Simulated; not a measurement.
# Levels of theory for the phonons of MoSe2 (P6_3/mmc), part 3 of 4

Aim: how much do the phonons of MoSe2 (P6_3/mmc) hang on the functional and the potentials, and what does each cost?

DFT LDA, scalar-relativistic, plane waves, PAW; PAW set soft_1 (the session's first sound run).

So far, highest optical mode at the zone centre (no LO-TO term) (cm⁻¹): step 4 (a first phonon run) 357; step 6 (k-mesh 12×12×3) 357.

The database entry behind the starting cell has ideal inner coordinates that were not refined, so it need not match the best structure at ambient conditions.

**8. Phonons at this level, spin none, level PBE, PAW; PAW set soft 1**

Level of this step: DFT PBE, scalar-relativistic, plane waves, PAW; PAW set soft_1.

Phonons at this level's own cell.

input.yaml

```yaml
crystal:
  lattice:
    - [3.320413774, 0.0, 0.0]
    - [-1.660206887, 2.8755626794, 0.0]
    - [0.0, 0.0, 15.1302744466]
  atoms:
    - { symbol: Mo, position: [0.3333333333, 0.6666666667, 0.25] }
    - { symbol: Mo, position: [0.6666666667, 0.3333333333, 0.75] }
    - { symbol: Se, position: [0.3333333333, 0.6666666667, 0.639708213] }
    - { symbol: Se, position: [0.6666666667, 0.3333333333, 0.139708213] }
    - { symbol: Se, position: [0.3333333333, 0.6666666667, 0.860291787] }
    - { symbol: Se, position: [0.6666666667, 0.3333333333, 0.360291787] }
kpoints:
  mp_grid: { grid: [12, 12, 3] }
hamiltonian:
  xc: pbe
  pseudopotentials: { kind: paw, paw: { folder: soft_1 } }
scf:
  occupations: { method: fixed }
output:
  eigenvalues: true
phonons:
  method: dfpt
  dielectric: true
  rigid_motions: translations
  raman: true
```

Command:

```console
$ dft run input.yaml --threads 4 --pin off --max-ram 16384MiB --backend cpu --events-out ev --progress --plain --runs-dir out
```

Numbers of over 12 decimals in the logs are rounded to 6 here.

The program printed:

```text
Engine: dft, aarch64-unknown-linux-gnu
Pseudopotentials: kind: paw
Pseudopotential: Mo, paw, valence charge 14, recommended cutoff 420 eV (normal), soft_1/Mo.paw
Pseudopotential: Se, paw, valence charge 16, recommended cutoff 420 eV (normal), soft_1/Se.paw
Functional definition: PBE
  parameter kappa = 0.804
  parameter beta = 0.066725
  exchange = pbe_x(kappa = kappa, mu = beta*pi^2/3)
  correlation = pbe_c(beta = beta)
Crystal: 6 atoms, lattice volume = 144.465 Å³
Basis set: ecut = 420 eV, 2859 PW (Γ), exchange–correlation on 48×48×216 points (8 copies of the dense FFT grid, shifted against one another)
Bands: 56, of which v1, the nominal top of the filled ones, is band 46 counted from 1 (45 counted from 0)
Symmetry: 24 space group operations
k-points: 121 of 432 (irreducible under 2 space group operations, time reversal used)
Non-local potential: Mo, projectors of the file, l = 0: 3, l = 1: 2, l = 2: 2, l = 3: 1
Non-local potential: Se, projectors of the file, l = 0: 2, l = 1: 2, l = 2: 3, l = 3: 1
PAW form: soft (Blöchl's): semilocal exchange-correlation on the pseudo side does not see the compensation charge
PAW one-centre angular grid: Mo, 590 points (default); XC on 64 Gauss nodes
PAW one-centre angular grid: Se, 590 points (default); XC on 64 Gauss nodes
Initial density: superposition of atomic densities (chi_scale 0.1, normalization cell, long waves kept (reshape's long-wave potential 0.16 eV rms))
Initial wavefunctions: pseudopotential atomic-orbital guess
Functional: x = pbe(κ = 0.804, μ = 0.219515), c = pbe(β = 0.066725)
SCF iter   1: F=—  HF=-31793.951651 eV  |F-HF|=—  |Δ(HF+E_count)|=         —  Δρ=3.83e-2  dr2=5.37e0  ethr=3.10e-3  ⟨swp⟩=5.0  Hψ=21191  notcnv=0  defer=832
preconditioner: auto → Resta (q_TF=auto, 2.531 Å⁻¹)  ε∞=5.7  [insulator: Δε(μ)=1.071 eV  Ē_g=8.555 eV  n_scr=54 (ndim 8)  ℏωp=18.5 eV  f_vac=0.183  ε∞_Penn≈5.7]
SCF iter   2: F=—  HF=-31792.969244 eV  |F-HF|=—  |Δ(HF+E_count)|=   9.82e-1  Δρ=2.35e-2  dr2=1.41e0  ethr=3.10e-3  ⟨swp⟩=2.0  Hψ=9484  notcnv=0  defer=587
SCF iter   3: F=—  HF=-31792.659893 eV  |F-HF|=—  |Δ(HF+E_count)|=   3.09e-1  Δρ=1.28e-2  dr2=7.27e-1  ethr=1.53e-3  ⟨swp⟩=2.4  Hψ=10055  notcnv=0  defer=528
SCF iter   4: F=—  HF=-31792.572465 eV  |F-HF|=—  |Δ(HF+E_count)|=   8.74e-2  Δρ=3.41e-3  dr2=2.77e-2  ethr=7.90e-4  ⟨swp⟩=2.0  Hψ=7972  notcnv=0  defer=917
SCF iter   5: F=—  HF=-31792.573764 eV  |F-HF|=—  |Δ(HF+E_count)|=   1.30e-3  Δρ=8.86e-4  dr2=4.32e-3  ethr=3.01e-5  ⟨swp⟩=2.0  Hψ=9292  notcnv=0  defer=958
SCF iter   6: F=—  HF=-31792.575557 eV  |F-HF|=—  |Δ(HF+E_count)|=   1.79e-3  Δρ=3.11e-4  dr2=2.26e-4  ethr=4.69e-6  ⟨swp⟩=2.4  Hψ=8991  notcnv=0  defer=968
SCF iter   7: F=—  HF=-31792.575699 eV  |F-HF|=—  |Δ(HF+E_count)|=   1.42e-4  Δρ=1.35e-4  dr2=4.10e-5  ethr=2.45e-7  ⟨swp⟩=2.1  Hψ=11981  notcnv=0  defer=763
SCF iter   8: F=—  HF=-31792.575747 eV  |F-HF|=—  |Δ(HF+E_count)|=   4.82e-5  Δρ=7.76e-5  dr2=9.41e-6  ethr=4.46e-8  ⟨swp⟩=2.1  Hψ=11864  notcnv=0  defer=243
SCF iter   9: F=—  HF=-31792.575774 eV  |F-HF|=—  |Δ(HF+E_count)|=   2.71e-5  Δρ=1.62e-5  dr2=3.50e-7  ethr=1.02e-8  ⟨swp⟩=2.5  Hψ=8990  notcnv=0  defer=242
SCF iter  10: F=—  HF=-31792.575769 eV  |F-HF|=—  |Δ(HF+E_count)|=   5.69e-6  Δρ=3.74e-6  dr2=2.10e-8  ethr=3.80e-10  ⟨swp⟩=3.1  Hψ=12825  notcnv=0  defer=242
[...]
SCF iter  13: F=-31792.575769 eV  HF=-31792.575769 eV  |F-HF|=1.46e-11  |Δ(HF+E_count)|=  2.95e-10  Δρ=1.81e-7  dr2=9.84e-11  ethr=1.00e-12  ⟨swp⟩=13.2  Hψ=41625  notcnv=0
SCF 1 converged in 13 iterations: F = -31792.575769 eV  dr2 = 9.84e-11
[...]
NSCF: frozen V_eff on 4 k-points
DFPT response loops at Γ: preconditioner auto → none (the input reference at scf.mixing.eps_inf says where Resta's filter doesn't serve); β = 0.50; Broyden in place of MSR1
── the response to a field inside a basis, on 12×12×4 k-points: an SCF that follows is theirs, and a resumed run solves both again ──
Bands: 47, of which v1, the nominal top of the filled ones, is band 46 counted from 1 (45 counted from 0)
k-points: 84
[...]
Eigensolver: Dense (84 Hₖ)
[...]
SCF 1 converged in 9 iterations: F = -31792.317978 eV  dr2 = 1.65e-11
[...]
DFPT response loops at Γ: mixed as the last ones told, above
DFPT response loops at Γ: mixed as the last ones told, above
```

Elapsed: 15 min, on 4 threads of Arm Neoverse V1, shared host; peak memory 4.1 GiB.

The run was cut off at the time limit after its SCF cycle had converged; no result of it is taken.

The program's message: “Warning:”

**9. Relaxation at the next level, spin none, level PBE+D3(BJ), PAW; PAW set soft 1**

PBE is the common GGA; it tends to give cells a little large. A dispersion correction is added, which pulls weakly bound parts together and so changes the cell and the soft modes. The cell is relaxed at this level first, starting from the base cell; the level goes from LDA, PAW; PAW set soft_1 to PBE+D3(BJ), PAW; PAW set soft_1. More than one thing changes, so a shift can't be laid on one alone.

This step: DFT PBE+D3(BJ), scalar-relativistic, plane waves, PAW; PAW set soft_1.

input.yaml

```yaml
crystal:
  lattice:
    - [3.2481580251, 0.0, 0.0]
    - [-1.6240790126, 2.8129873652, 0.0]
    - [0.0, 0.0, 12.7421843142]
  atoms:
    - { symbol: Mo, position: [0.3333333333, 0.6666666667, 0.25] }
    - { symbol: Mo, position: [0.6666666667, 0.3333333333, 0.75] }
    - { symbol: Se, position: [0.3333333333, 0.6666666667, 0.6199373667] }
    - { symbol: Se, position: [0.6666666667, 0.3333333333, 0.1199373667] }
    - { symbol: Se, position: [0.3333333333, 0.6666666667, 0.8800626333] }
    - { symbol: Se, position: [0.6666666667, 0.3333333333, 0.3800626333] }
kpoints:
  mp_grid: { grid: [12, 12, 3] }
hamiltonian:
  xc: pbe
  dispersion: d3bj
  pseudopotentials: { kind: paw, paw: { folder: soft_1 } }
scf:
  occupations: { method: fixed }
output:
  forces: true
  stress: true
  eigenvalues: true
  write_density: true
  write_potential: true
  elf: true
  volumetric_format: npy
relax:
  adjacent_minimum: "off"
  f_tol: 0.001
  max_steps: 60
  cell: { stress_tol: 0.01 }
```

The program printed:

```text
[...]
Crystal: 6 atoms, lattice volume = 116.426 Å³
Basis set: ecut = 420 eV, 2299 PW (Γ), exchange–correlation on 48×48×180 points (8 copies of the dense FFT grid, shifted against one another)
Bands: 56, of which v1, the nominal top of the filled ones, is band 46 counted from 1 (45 counted from 0)
Symmetry: 24 space group operations
[...]
k-points: 38 of 432
[...]
- [3.276923, 2.912315460334323e-11, 0.0]
    - [-1.638462, 2.837899, 0.0]
    - [0.0, 0.0, 12.729387]
  atoms:
    - { symbol: Mo, position: [0.333333, 0.666667, 0.250000] }
    - { symbol: Mo, position: [0.666667, 0.333333, 0.750000] }
    - { symbol: Se, position: [0.333333, 0.666667, 0.618497] }
    - { symbol: Se, position: [0.666667, 0.333333, 0.118497] }
    - { symbol: Se, position: [0.333333, 0.666667, 0.881503] }
    - { symbol: Se, position: [0.666667, 0.333333, 0.381503] }
[key lines of the parts left out:]
SCF converged after 8 iterations
Free energy (F): -31795.284872 eV
Fermi energy:    12.506985 eV
P = ⅓ Tr σ = -0.0040 GPa (-0.040 kbar)
```

Wall time 30 s (4 threads); peak memory 0.6 GiB; 1.9 min of CPU time.

Relaxation path:

```csv
step,energy less that of the first step (eV),largest force component (eV/Å),pressure (GPa),volume (Å³)
1,0.0000,0.4792,3.70,116.43
2,-0.0131,0.3201,-2.54,119.49
3,-0.0375,0.0452,-0.15,118.34
4,-0.0375,0.0297,0.00,118.65
5,-0.0378,0.0007,0.00,118.37
6,-0.0378,0.0003,0.00,118.38
7*,-0.0381,0.0004,0.00,118.38
```

Relaxation steps marked * repeat the geometry before them on a plane-wave basis chosen anew for their cell, so energy and pressure can jump there.

Forces are held to the 24 operations that the run works with; a distortion that breaks them can't arise in this run.

```csv
"conventional cell, symmetrised",before,after,change
a (Å),3.248,3.277,+0.9 %
b (Å),3.248,3.277,+0.9 %
c (Å),12.742,12.729,-0.1 %
volume (Å³/atom),19.40,19.73,+1.7 %
```

The atoms that moved most (Å, as changes of fractional coordinates times the final cell):

```csv
atom,dx,dy,dz,length
Se3,0.000,0.000,-0.018,0.018
Se4,0.000,0.000,-0.018,0.018
Se5,0.000,0.000,0.018,0.018
Se6,0.000,0.000,0.018,0.018
```

Final coordinates:

```xyz
6
Lattice="3.2769 0.0000 0.0000 -1.6385 2.8379 0.0000 0.0000 0.0000 12.7294" Properties=species:S:1:pos:R:3 pbc="T T T"
Mo    0.0000    1.8919    3.1823
Mo    1.6385    0.9460    9.5470
Se    0.0000    1.8919    7.8731
Se    1.6385    0.9460    1.5084
Se    0.0000    1.8919   11.2210
Se    1.6385    0.9460    4.8563
```

The volume is 19.73 Å³/atom, +1.7 % against the base level.

**10. Phonons at this level, spin none, level PBE+D3(BJ), PAW; PAW set soft 1**

Phonons at this level's own cell.

input.yaml, the sections that differ from step 9:

```yaml
crystal:
  lattice:
    - [3.2769230914, 0.0, 0.0]
    - [-1.6384615457, 2.8378986434, 0.0]
    - [0.0, 0.0, 12.7293868783]
  atoms:
    - { symbol: Mo, position: [0.3333333333, 0.6666666667, 0.25] }
    - { symbol: Mo, position: [0.6666666667, 0.3333333333, 0.75] }
    - { symbol: Se, position: [0.3333333333, 0.6666666667, 0.618496541] }
    - { symbol: Se, position: [0.6666666667, 0.3333333333, 0.118496541] }
    - { symbol: Se, position: [0.3333333333, 0.6666666667, 0.881503459] }
    - { symbol: Se, position: [0.6666666667, 0.3333333333, 0.381503459] }
output:
  eigenvalues: true
phonons:
  method: dfpt
  dielectric: true
  rigid_motions: translations
# kpoints, hamiltonian, scf: as in step 9
# relax: removed
```

The program printed:

```text
[...]
Crystal: 6 atoms, lattice volume = 118.378 Å³
Basis set: ecut = 420 eV, 2347 PW (Γ), exchange–correlation on 48×48×180 points (8 copies of the dense FFT grid, shifted against one another)
Bands: 56, of which v1, the nominal top of the filled ones, is band 46 counted from 1 (45 counted from 0)
Symmetry: 24 space group operations
k-points: 121 of 432 (irreducible under 2 space group operations, time reversal used)
[...]
ω (cm⁻¹)  modes    IR ((D/Å)²/amu)
[...]
optical modes at Γ + LO–TO along q̂ = [0.0000, 1.0000, 0.0000]:
      ω (cm⁻¹)  modes    IR ((D/Å)²/amu)
[...]
optical modes at Γ + LO–TO along q̂ = [0.0000, 0.0000, 1.0000]:
      ω (cm⁻¹)  modes    IR ((D/Å)²/amu)
[...]
282.25      2             0.0000
        282.49      2             4.9815
        348.86      1             0.9251
        350.02      1             0.0000
[key lines of the parts left out:]
SCF converged after 13 iterations
Free energy (F): -31795.284872 eV
Fermi energy:    12.506983 eV
```

Run time: 4.3 min. Hardware: 4 threads; peak memory 3.2 GiB; 17 min of CPU time.

Without the LO-TO term. Patterns of degenerate modes are one choice out of their space. The modes at Γ (shares of kinetic energy by element, %):

```csv
mode,frequency (cm⁻¹),symmetry,Mo %,Se %
1,0.0,acoustic,38,62
2,0.0,acoustic,38,62
3,0.0,acoustic,38,62
4,30.1,E2g,38,62
5,30.1,E2g,38,62
6,51.4,B1g,39,61
7,165.3,E2u,0,100
8,165.3,E2u,0,100
9,167.5,E1g,0,100
10,167.5,E1g,0,100
11,237.9,B2u,0,100
12,244.2,A1g,0,100
13,282.2,E2g,62,38
14,282.2,E2g,62,38
15,282.5,E1u,62,38
16,282.5,E1u,62,38
17,346.2,A2u,62,38
18,350.0,B1g,61,39
```

The highest optical mode at the zone centre (no LO-TO term) is 350.0 cm⁻¹, -6.7 cm⁻¹ against the base run, at a volume +1.7 % from the base. Acoustic zeros apart, the lowest mode solved is real, 30.1 cm⁻¹.

**11. Relaxation at the next level, spin spin-orbit, level PBE+SOC, PAW; PAW set soft 1**

PBE is the common GGA; it tends to give cells a little large. Spin-orbit coupling is switched on, since it can soften modes where heavy elements set the states near the gap or the Fermi level. The cell is relaxed at this level first, starting from the base cell; the level goes from LDA, PAW; PAW set soft_1 to PBE+SOC, PAW; PAW set soft_1. More than one thing changes, so a shift can't be laid on one alone.

This step: DFT PBE, spin-orbit coupling, plane waves, PAW; PAW set soft_1.

input.yaml

```yaml
crystal:
  lattice:
    - [3.2481580251, 0.0, 0.0]
    - [-1.6240790126, 2.8129873652, 0.0]
    - [0.0, 0.0, 12.7421843142]
  atoms:
    - { symbol: Mo, position: [0.3333333333, 0.6666666667, 0.25] }
    - { symbol: Mo, position: [0.6666666667, 0.3333333333, 0.75] }
    - { symbol: Se, position: [0.3333333333, 0.6666666667, 0.6199373667] }
    - { symbol: Se, position: [0.6666666667, 0.3333333333, 0.1199373667] }
    - { symbol: Se, position: [0.3333333333, 0.6666666667, 0.8800626333] }
    - { symbol: Se, position: [0.6666666667, 0.3333333333, 0.3800626333] }
kpoints:
  mp_grid: { grid: [12, 12, 3] }
hamiltonian:
  xc: pbe
  pseudopotentials: { kind: paw_fr, paw: { folder: soft_1 } }
scf:
  occupations: { method: fixed }
output:
  forces: true
  stress: true
  eigenvalues: true
magnetization:
  noncollinear: true
  spin_orbit: true
relax:
  adjacent_minimum: "off"
  f_tol: 0.001
  max_steps: 60
  cell: { stress_tol: 0.01 }
```

The program printed:

```text
[...]
non-collinear run that drives no moment, with spin-orbit: no starting moment large enough to seed its density (crystal.atoms[].spin), no starting occupations that ask for one, no magnetisation constraint and no magnetic field, so the semilocal B_xc is pinned to zero
Crystal: 6 atoms, lattice volume = 116.426 Å³
[...]
- [-1.660356, 2.875821, 0.0]
    - [0.0, 0.0, 15.103559]
  atoms:
    - { symbol: Mo, position: [0.333333, 0.666667, 0.250000] }
    - { symbol: Mo, position: [0.666667, 0.333333, 0.750000] }
    - { symbol: Se, position: [0.333333, 0.666667, 0.639498] }
    - { symbol: Se, position: [0.666667, 0.333333, 0.139498] }
    - { symbol: Se, position: [0.333333, 0.666667, 0.860502] }
    - { symbol: Se, position: [0.666667, 0.333333, 0.360502] }
[key lines of the parts left out:]
SCF converged after 10 iterations
Magnetization: |M| = 0.0000 μB,  M = (+0.0000, +0.0000, +0.0000) μB
Free energy (F): -31795.571067 eV
Fermi energy:    9.074995 eV
P = ⅓ Tr σ = -0.0036 GPa (-0.036 kbar)
```

The job ended after 11 min (4 threads; peak memory 1.7 GiB).

Step by step:

```csv
step,energy less that of the first step (eV),largest force component (eV/Å),pressure (GPa),volume (Å³)
1,0.0000,0.4834,7.81,116.43
2,-0.1254,0.0352,-2.52,134.38
3,-0.2302,0.0407,0.05,131.47
4,-0.2388,0.0247,0.41,132.60
5,-0.2426,0.0080,0.28,134.69
6,-0.2438,0.0008,0.03,136.62
7,-0.2427,0.0921,-0.42,137.35
8,-0.2439,0.0008,0.01,136.96
9,-0.2438,0.0003,0.00,137.27
10*,-0.2516,0.0017,0.06,137.27
11,-0.2530,0.0064,0.07,139.32
12,-0.2536,0.0168,0.09,142.04
13,-0.2536,0.0004,0.01,142.62
14,-0.2534,0.0066,0.00,144.18
15,-0.2534,0.0006,0.04,144.27
16,-0.2534,0.0004,0.00,144.16
17,-0.2534,0.0001,0.00,144.24
18*,-0.2547,0.0004,0.00,144.24
```

Relaxation steps marked * repeat the geometry before them on a plane-wave basis chosen anew for their cell, so energy and pressure can jump there. Relaxation steps 7, 15 were tried and not accepted.

The run keeps the 24 symmetry operations that it works with, so distortions that break them were not tested.

```csv
cell as run,before,after,change
a (Å),3.248,3.321,+2.2 %
b (Å),3.248,3.321,+2.2 %
c (Å),12.742,15.104,+18.5 %
volume (Å³/atom),19.40,24.04,+23.9 %
```

The atoms that moved most (Å, as changes of fractional coordinates times the final cell):

```csv
atom,dx,dy,dz,length
Se5,0.000,0.000,-0.295,0.295
Se6,0.000,0.000,-0.295,0.295
Se4,0.000,0.000,0.295,0.295
Se3,0.000,0.000,0.295,0.295
```

The relaxed structure:

```xyz
6
Lattice="3.3207 0.0000 0.0000 -1.6604 2.8758 0.0000 0.0000 0.0000 15.1036" Properties=species:S:1:pos:R:3 pbc="T T T"
Mo    0.0000    1.9172    3.7759
Mo    1.6604    0.9586   11.3277
Se    0.0000    1.9172    9.6587
Se    1.6604    0.9586    2.1069
Se    0.0000    1.9172   12.9966
Se    1.6604    0.9586    5.4449
```

The volume is 24.04 Å³/atom, +23.9 % against the base level.

The cell grew by 23.9 % in volume. From the first step to the last the energy fell by 0.255 eV, across changes of basis, and the largest move was 0.30 Å (Se5 and 3 other atoms alike).

**12. Phonons at this level, spin spin-orbit, level PBE+SOC, PAW; PAW set soft 1**

Phonons at this level's own cell.

input.yaml, the sections that differ from step 11:

```yaml
crystal:
  lattice:
    - [3.3207119138, 0.0, 0.0]
    - [-1.6603559569, 2.875820876, 0.0]
    - [0.0, 0.0, 15.1035588308]
  atoms:
    - { symbol: Mo, position: [0.3333333333, 0.6666666667, 0.25] }
    - { symbol: Mo, position: [0.6666666667, 0.3333333333, 0.75] }
    - { symbol: Se, position: [0.3333333333, 0.6666666667, 0.6394978221] }
    - { symbol: Se, position: [0.6666666667, 0.3333333333, 0.1394978221] }
    - { symbol: Se, position: [0.3333333333, 0.6666666667, 0.8605021779] }
    - { symbol: Se, position: [0.6666666667, 0.3333333333, 0.3605021779] }
output:
  eigenvalues: true
phonons:
  method: dfpt
  dielectric: true
  rigid_motions: translations
# kpoints, hamiltonian, scf, magnetization: as in step 11
# relax: removed
```

The program printed:

```text
[...]
Crystal: 6 atoms, lattice volume = 144.236 Å³
Basis set: ecut = 420 eV, 2847 PW (Γ), exchange–correlation on 48×48×216 points (8 copies of the dense FFT grid, shifted against one another)
Bands: 112, of which v1, the nominal top of the filled ones, is band 92 counted from 1 (91 counted from 0)
Symmetry: 24 space group operations + 24 with time reversal
[...]
ω (cm⁻¹)  modes    IR ((D/Å)²/amu)
[...]
optical modes at Γ + LO–TO along q̂ = [0.0000, 1.0000, 0.0000]:
      ω (cm⁻¹)  modes    IR ((D/Å)²/amu)
[...]
optical modes at Γ + LO–TO along q̂ = [0.0000, 0.0000, 1.0000]:
      ω (cm⁻¹)  modes    IR ((D/Å)²/amu)
[...]
276.70      2             4.7456
        276.73      2             0.0000
        342.71      1             0.1428
        342.74      1             0.0000
[key lines of the parts left out:]
SCF converged after 14 iterations
Magnetization: |M| = 0.0000 μB,  M = (+0.0000, +0.0000, +0.0000) μB
Free energy (F): -31795.571067 eV
Fermi energy:    9.074993 eV
```

Run time: 45 min. Hardware: 4 threads; peak memory 12 GiB.

Without the LO-TO term. Patterns of degenerate modes are one choice out of their space. Modes at Γ, with each element's share of the kinetic energy:

```csv
mode,frequency (cm⁻¹),symmetry,Mo %,Se %
1,0.0,acoustic,38,62
2,0.0,acoustic,38,62
3,0.0,acoustic,38,62
4,5.2,E2g,38,62
5,5.2,E2g,38,62
6,7.8,B1g,38,62
7,162.0,E2u,0,100
8,162.0,E2u,0,100
9,162.0,E1g,0,100
10,162.0,E1g,0,100
11,234.4,B2u,0,100
12,234.5,A1g,0,100
13,276.7,E1u,62,38
14,276.7,E1u,62,38
15,276.7,E2g,62,38
16,276.7,E2g,62,38
17,341.9,A2u,62,38
18,342.7,B1g,62,38
```

Displacements in mode 7 (162.0 cm⁻¹), the largest set to 1:
```
Mo1  0.00  0.00  0.00
Mo2  0.00  0.00  0.00
Se3 -0.10  1.00  0.00
Se4  0.10 -1.00  0.00
Se5  0.10 -1.00  0.00
Se6 -0.10  1.00  0.00
```

Displacements in mode 17 (341.9 cm⁻¹), the largest set to 1:
```
Mo1  0.00  0.00  1.00
Mo2  0.00  0.00  1.00
Se3  0.00  0.00 -0.61
Se4  0.00  0.00 -0.61
Se5  0.00  0.00 -0.61
Se6  0.00  0.00 -0.61
```

The highest optical mode at the zone centre (no LO-TO term) is 342.7 cm⁻¹, -13.9 cm⁻¹ against the base run, at a volume +23.9 % from the base. Acoustic zeros apart, the lowest mode solved is real, 5.2 cm⁻¹.

[end of part 3 of 4]

[Logs are printed without paths, hosts, clocks, repeated set-up lines and the standing remarks that a program may print on its own settings, such as how far it seeks lower states.]

[Hosts, paths, dates, database ids (printed as entryN), source tags and the programs' standing remarks are cut or masked in the printed files.]
